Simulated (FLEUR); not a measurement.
# Magnetic state of TbMg from several starts

Aim: find out whether TbMg carries moments, and which collinear order costs least.

Calculated with FLEUR MaX-R8.1; PBE with U = 4.3 eV, J = 0.7 eV on Tb f; all-electron FLAPW, Dirac cores, scalar-relativistic bands.

## (1) Set-up

It takes space group Pm-3m (No. 221, cubic). Conventional cell: a = 3.778 Å, b = 3.778 Å, c = 3.778 Å, α = 90.00°, β = 90.00°, γ = 90.00°. Nearest to Tb lie 8 Mg at 3.27 Å. Nearest to Mg lie 8 Tb at 3.27 Å. Farther neighbours are not listed.

## (2) Start 1: ferro +

The parallel start comes first: it shows whether parallel moments hold. The U counters the self-interaction that shrinks the moments of a localised shell.

The file n_mmp_mat seeds the f occupations with whole cubic orbitals by Hund's first rule, so that the U acts from the first pass. inpgen writes inp.xml from crystal.txt; cutoffs, mixing, functional, smearing and local orbitals are then set in the file. The k list default-1 (kpts.xml, not shown) is a Γ-centred 6×6×6 mesh; where the ranks do not divide the number of points, some are split in two of half the weight.

inp.xml reads:

```
<?xml version="1.0" encoding="UTF-8" standalone="no"?>
<fleurInput fleurInputVersion="0.39">
   <comment>
      TbMg
   </comment>
   <calculationSetup>
      <cutoffs Kmax="3.6" Gmax="10.8" GmaxXC="10.8" numbands="0"/>
      <scfLoop itmax="130" minDistance="0.0001" maxIterBroyd="15" imix="Anderson" alpha="0.05" precondParam="0.0" spinf="2.0" sdNocoIR="T"/>
      <coreElectrons ctail="T" frcor="F" kcrel="0" coretail_lmax="0"/>
      <xcFunctional name="pbe" relativisticCorrections="F"/>
      <magnetism jspins="2"/>
      <soc l_soc="F" theta="0.0" phi="0.0" spav="F"/>
      <expertModes spex="0" secvar="F"/>
      <geometryOptimization l_f="F" forcealpha="1.0" forcemix="BFGS" epsdisp="0.00001" epsforce="0.00001"/>
      <ldaU l_linMix="F" mixParam="0.05" spinf="1.0"/>
   </calculationSetup>
   <cell>
      <bzIntegration valenceElectrons="29.0" mode="hist" fermiSmearingEnergy="0.00183747">
         <kPointListSelection listName="default-1"/>
         <xi:include xmlns:xi="http://www.w3.org/2001/XInclude" href="kpts.xml"> </xi:include>
      </bzIntegration>
      <xi:include xmlns:xi="http://www.w3.org/2001/XInclude" href="sym.xml"> </xi:include>
      <bulkLattice scale="1.0">
         <bravaisMatrix>
            <row-1>    7.1393852987387998     0.0000000000000000     0.0000000000000000</row-1>
            <row-2>    0.0000000000000000     7.1393852987387998     0.0000000000000000</row-2>
            <row-3>    0.0000000000000000     0.0000000000000000     7.1393852987387998</row-3>
         </bravaisMatrix>
      </bulkLattice>
   </cell>
   <atomSpecies>
      <species name="Terbium (T6.001" element="Tb" atomicNumber="65">
         <mtSphere radius="2.8" gridPoints="925" logIncrement="0.014"/>
         <atomicCutoffs lmax="10" lnonsphr="8"/>
         <electronConfig flipSpins="F">
            <coreConfig>(1s1/2) (2s1/2) (2p1/2) (2p3/2) (3s1/2) (3p1/2) (3p3/2) (4s1/2) (3d3/2) (3d5/2) (4p1/2) (4p3/2) (4d3/2) (4d5/2)</coreConfig>
            <valenceConfig>(5s1/2) (5p1/2) (5p3/2) (6s1/2) (4f5/2) (4f7/2)</valenceConfig>
            <stateOccupation state="(4f5/2)" spinUp="3.0" spinDown="0.8571428571429"/>
            <stateOccupation state="(4f7/2)" spinUp="4.0" spinDown="1.1428571428571"/>
         </electronConfig>
         <energyParameters s="6" p="6" d="5" f="4"/>
         <ldaU l="3" U="4.3" J="0.7" l_amf="F"/>
         <lo type="SCLO" l="0" n="5" eDeriv="0"/>
         <lo type="SCLO" l="1" n="5" eDeriv="0"/>
      </species>
      <species name="Magnesium (Mg)" element="Mg" atomicNumber="12">
         <mtSphere radius="2.8" gridPoints="925" logIncrement="0.013"/>
         <atomicCutoffs lmax="10" lnonsphr="8"/>
         <electronConfig flipSpins="F">
            <coreConfig>(1s1/2)</coreConfig>
            <valenceConfig>(2s1/2) (2p1/2) (2p3/2) (3s1/2)</valenceConfig>
         </electronConfig>
         <energyParameters s="3" p="3" d="3" f="4"/>
         <lo type="SCLO" l="0" n="2" eDeriv="0"/>
         <lo type="SCLO" l="1" n="2" eDeriv="0"/>
      </species>
   </atomSpecies>
   <atomGroups>
      <atomGroup species="Terbium (T6.001">
         <relPos label="                   1">1.000/2.000 1.000/2.000 1.000/2.000</relPos>
         <force calculate="T" relaxXYZ="TTT"/>
      </atomGroup>
      <atomGroup species="Magnesium (Mg)">
         <relPos label="                   2">.0000000000 .0000000000 .0000000000</relPos>
         <force calculate="T" relaxXYZ="TTT"/>
      </atomGroup>
   </atomGroups>
   <output dos="F" band="F" slice="F">
      <bandDOS minEnergy="-.5*Htr" maxEnergy="0.5*Htr" sigma="0.015" storeEVData="T"/>
      <plotting iplot="0" polar="F">
         <plot TwoD="T" vec1="  1.0  0.0  0.0" vec2="  0.0  1.0  0.0" vec3="  0.0  0.0  1.0" zero="  0.0  0.0  0.0" file="plot"/>
      </plotting>
      <moessbauerParams electricFieldGradient="F" isomerShift="F" coreHyperfine="F" valenceHyperfine="F"/>
   </output>
</fleurInput>
```

crystal.txt reads:

```
TbMg
&input film=F cartesian=F /
3.77800000000  0.00000000000  0.00000000000
0.00000000000  3.77800000000  0.00000000000
0.00000000000  0.00000000000  3.77800000000
1.8897261246
1.0 1.0 1.0

2
65 0.50000000000  0.50000000000  0.50000000000 : 6.001
12 0.00000000000  0.00000000000  0.00000000000

&kpt div1=6 div2=6 div3=6 gamma=T /
```

Run with:

```sh
$ OMP_NUM_THREADS=1 inpgen -f crystal.txt > inpgen.log  # inp.xml is then edited as shown
$ OMP_NUM_THREADS=1 mpirun -n 4 fleur_MPI > fleur.log
```

Output:

```text
Welcome to FLEUR        (www.flapw.de)
      MaX-Release 8.1          (www.max-centre.eu)

 ========== k-point set info ==========
 Selected k-point list: default-1
 k-point list type: mesh
 6 x 6 x 6
 Number of k points: 20

 ------------Calculation Setup---------------------------
 Number of MPI-tasks      :            4
 Number of PE/node        :            4
 Number of OMP-threads    :            1
 k-points in parallel     :            4
 pe's per k-point         :            1
 No of k-point loops      :            5
 Eigenvalue solver        :       lapack
 Number of basis functions:          312
 Approximate size of matrices (H+S) per k-point:         0.001 GB
 --------------------------------------------------------
 Iteration:     1   Distance:      44.05434275 me/bohr^3
 Iteration:     2   Distance:      40.93735577 me/bohr^3
 Iteration:     3   Distance:      91.64560936 me/bohr^3
 Iteration:     4   Distance:      64.31184295 me/bohr^3
 Iteration:     5   Distance:      30.63338376 me/bohr^3
 Invalid elements in DFT+U matrix after mixing:
 Reset of history
 Iteration:     6   Distance:      24.70339235 me/bohr^3
 Iteration:     7   Distance:      14.64177920 me/bohr^3
 Iteration:     8   Distance:      12.33528596 me/bohr^3
 Iteration:     9   Distance:      30.89781804 me/bohr^3
 Iteration:    10   Distance:      27.25711956 me/bohr^3
[... 15 iterations left out ...]
 Iteration:    26   Distance:       0.11184461 me/bohr^3
 Iteration:    27   Distance:       0.04175253 me/bohr^3
 Iteration:    28   Distance:       0.00645095 me/bohr^3
 Iteration:    29   Distance:       0.00498184 me/bohr^3
 Iteration:    30   Distance:       0.00154018 me/bohr^3
 Iteration:    31   Distance:       0.00221298 me/bohr^3
 Iteration:    32   Distance:       0.00425530 me/bohr^3
 Iteration:    33   Distance:       0.00044696 me/bohr^3
 Iteration:    34   Distance:       0.00052560 me/bohr^3
 Iteration:    35   Distance:       0.00008555 me/bohr^3

 ********************************************************************
 Run finished successfully
 Stop message:
   all done
 ********************************************************************

--- out.xml (last complete iteration) ---
<iteration numberForCurrentRun="   35" overallNumber="   35">
         [... left out ...]
         <bandgap value="0.0035436935" units="eV"/>
         <sumValenceSingleParticleEnergies value="-18.8395180637" units="Htr"/>
         <FermiEnergy value="0.2282435018" units="Htr"/>
         <valenceDensity>
            <mtCharges spin="1">
               <mtCharge atomType="1" total="11.6669711" s="1.1135848" p="3.0004716" d="0.5859282" f="6.9667271"/>
               <mtCharge atomType="2" total="4.6581533" s="1.3170511" p="3.2901305" d="0.0449674" f="0.0045967"/>
            </mtCharges>
            <mtCharges spin="2">
               <mtCharge atomType="1" total="5.3392515" s="1.0994008" p="2.9577285" d="0.2687682" f="1.0131675"/>
               <mtCharge atomType="2" total="4.6183545" s="1.3426998" p="3.2486972" d="0.0242109" f="0.0019575"/>
            </mtCharges>
            <spinDependentCharge spin="1" total="17.8779293" interstitial="1.5528049" mtSpheres="16.3251244"/>
            <spinDependentCharge spin="2" total="11.1220707" interstitial="1.1644647" mtSpheres="9.9576060"/>
            <totalCharge value="29.0000000000"/>
         </valenceDensity>
         [... left out ...]
         <allElectronCharges>
            <spinDependentCharge spin="1" total="41.8779292" interstitial="1.5528079" mtSpheres="40.3251213"/>
            <spinDependentCharge spin="2" total="35.1220707" interstitial="1.1644684" mtSpheres="33.9576023"/>
            <totalCharge value="76.9999999943"/>
         </allElectronCharges>
         <magneticMomentsInMTSpheres units="muBohr">
            <globalMagMoment atomType="1" vec="0.00000   0.00000   6.32772"/>
            <localMagMoment atomType="1" vec="0.00000   0.00000   6.32772"/>
            <globalMagMoment atomType="2" vec="0.00000   0.00000   0.03980"/>
            <localMagMoment atomType="2" vec="0.00000   0.00000   0.03980"/>
         </magneticMomentsInMTSpheres>
         <moessbauerParams unitsHFF="kG" unitsIS="e/bohr^3" unitsEFG="Htr/bohr^2">
         </moessbauerParams>
         <totalEnergy value="   -11919.4438370023" units="Htr">
            <sumOfEigenvalues value="    -7319.0664178997">
               <coreElectrons value="-7300.2268998360"/>
               <valenceElectrons value="-18.8395180637"/>
            </sumOfEigenvalues>
            <densityCoulombPotentialIntegral value="-19979.6245660596"/>
            <densityEffectivePotentialIntegral value="-20337.3379405816"/>
            <chargeDenXCDenIntegral value="-273.8609248313"/>
            <FockExchangeEnergyValence value="0.0000000000"/>
            <FockExchangeEnergyCore value="0.0000000000"/>
            <atomTypeDependentContributions atomType="1">
               <electronNucleiInteractionDifferentMTs value="14403.2938360615"/>
               <MadelungTerm value="-28.6934769942"/>
            </atomTypeDependentContributions>
            <atomTypeDependentContributions atomType="2">
               <electronNucleiInteractionDifferentMTs value="239.4625998500"/>
               <MadelungTerm value="-3.1155257213"/>
            </atomTypeDependentContributions>
            <dftUCorrection value="-0.5232868039"/>
            <tkbTimesEntropy value="0.0004652418"/>
            <freeEnergy value="-11919.4443022441"/>
            <extrapolationTo0K value="-11919.4440696232"/>
         </totalEnergy>
         <ldaUDensityMatrix>
            <densityMatrixFor spin="1" atomType="1" uIndex="1" l="3" U="4.30000000" J="0.70000000">
               (+0.99543,+0.00000) (+0.00000,+0.00000) (+0.00000,+0.00000) (+0.00000,+0.00000) (-0.00043,+0.00000) (+0.00000,+0.00000) (+0.00000,+0.00000)
               (+0.00000,+0.00000) (+0.99473,+0.00000) (+0.00000,+0.00000) (+0.00000,+0.00000) (+0.00000,+0.00000) (+0.00125,+0.00000) (+0.00000,+0.00000)
               (+0.00000,+0.00000) (+0.00000,+0.00000) (+0.99565,+0.00000) (+0.00000,+0.00000) (+0.00000,+0.00000) (+0.00000,+0.00000) (-0.00043,+0.00000)
               (+0.00000,+0.00000) (+0.00000,+0.00000) (+0.00000,+0.00000) (+0.99510,+0.00000) (+0.00000,+0.00000) (+0.00000,+0.00000) (+0.00000,+0.00000)
               (-0.00043,+0.00000) (+0.00000,+0.00000) (+0.00000,+0.00000) (+0.00000,+0.00000) (+0.99565,+0.00000) (+0.00000,+0.00000) (+0.00000,+0.00000)
               (+0.00000,+0.00000) (+0.00125,+0.00000) (+0.00000,+0.00000) (+0.00000,+0.00000) (+0.00000,+0.00000) (+0.99473,+0.00000) (+0.00000,+0.00000)
               (+0.00000,+0.00000) (+0.00000,+0.00000) (-0.00043,+0.00000) (+0.00000,+0.00000) (+0.00000,+0.00000) (+0.00000,+0.00000) (+0.99543,+0.00000)
            </densityMatrixFor>
            <densityMatrixFor spin="2" atomType="1" uIndex="1" l="3" U="4.30000000" J="0.70000000">
               (+0.00396,+0.00000) (+0.00000,+0.00000) (+0.00000,+0.00000) (+0.00000,+0.00000) (-0.00060,+0.00000) (+0.00000,+0.00000) (+0.00000,+0.00000)
               (+0.00000,+0.00000) (+0.49661,+0.00000) (+0.00000,+0.00000) (+0.00000,+0.00000) (+0.00000,+0.00000) (-0.49188,+0.00000) (+0.00000,+0.00000)
               (+0.00000,+0.00000) (+0.00000,+0.00000) (+0.00427,+0.00000) (+0.00000,+0.00000) (+0.00000,+0.00000) (+0.00000,+0.00000) (-0.00060,+0.00000)
               (+0.00000,+0.00000) (+0.00000,+0.00000) (+0.00000,+0.00000) (+0.00350,+0.00000) (+0.00000,+0.00000) (+0.00000,+0.00000) (+0.00000,+0.00000)
               (-0.00060,+0.00000) (+0.00000,+0.00000) (+0.00000,+0.00000) (+0.00000,+0.00000) (+0.00427,+0.00000) (+0.00000,+0.00000) (+0.00000,+0.00000)
               (+0.00000,+0.00000) (-0.49188,+0.00000) (+0.00000,+0.00000) (+0.00000,+0.00000) (+0.00000,+0.00000) (+0.49661,+0.00000) (+0.00000,+0.00000)
               (+0.00000,+0.00000) (+0.00000,+0.00000) (-0.00060,+0.00000) (+0.00000,+0.00000) (+0.00000,+0.00000) (+0.00000,+0.00000) (+0.00396,+0.00000)
            </densityMatrixFor>
         </ldaUDensityMatrix>
         <ldaUDensityMatrixConvergence>
            <distance spin="1" distance="0.000000"/>
            <distance spin="2" distance="0.000005"/>
         </ldaUDensityMatrixConvergence>
         <densityConvergence units="me/bohr^3">
            <chargeDensity spin="1" distance="0.0000037726"/>
            <chargeDensity spin="2" distance="0.0000847428"/>
            <overallChargeDensity distance="0.0000855454"/>
            <spinDensity distance="0.0000841020"/>
         </densityConvergence>
      </iteration>
```

Elapsed: 27 s, on 4 MPI ranks of Intel Xeon Platinum 8375C at 2.90GHz (Ice Lake), shared host; peak memory 0.28 GiB.

Numbers from this step:

```
free energy                                                       : -324344.6027 eV
program's band gap on this mesh (in a metal only a level spacing) : 0.003544 eV
magnetization                                                     : 6.756 μB
final state                                                       : ferromagnetic
largest moment                                                    : 6.328 μB
```

After 35 cycles the largest moment stands at 6.33 μB.

[end of part 1 of 3]

[Logs and program files are shortened in this print: banners, set-up blocks, solver, clock and traceback lines can be left out without a mark of their own.]

[Logs are printed without paths, hosts, clocks, repeated set-up lines and the standing remarks that a program may print on its own settings, such as how far it seeks lower states.]

[Hosts, paths, dates, database ids (printed as entryN), source tags and the programs' standing remarks are cut or masked in the printed files.]

[Where a cell is said to come from a database of computed structures, the database is the Materials Project.]
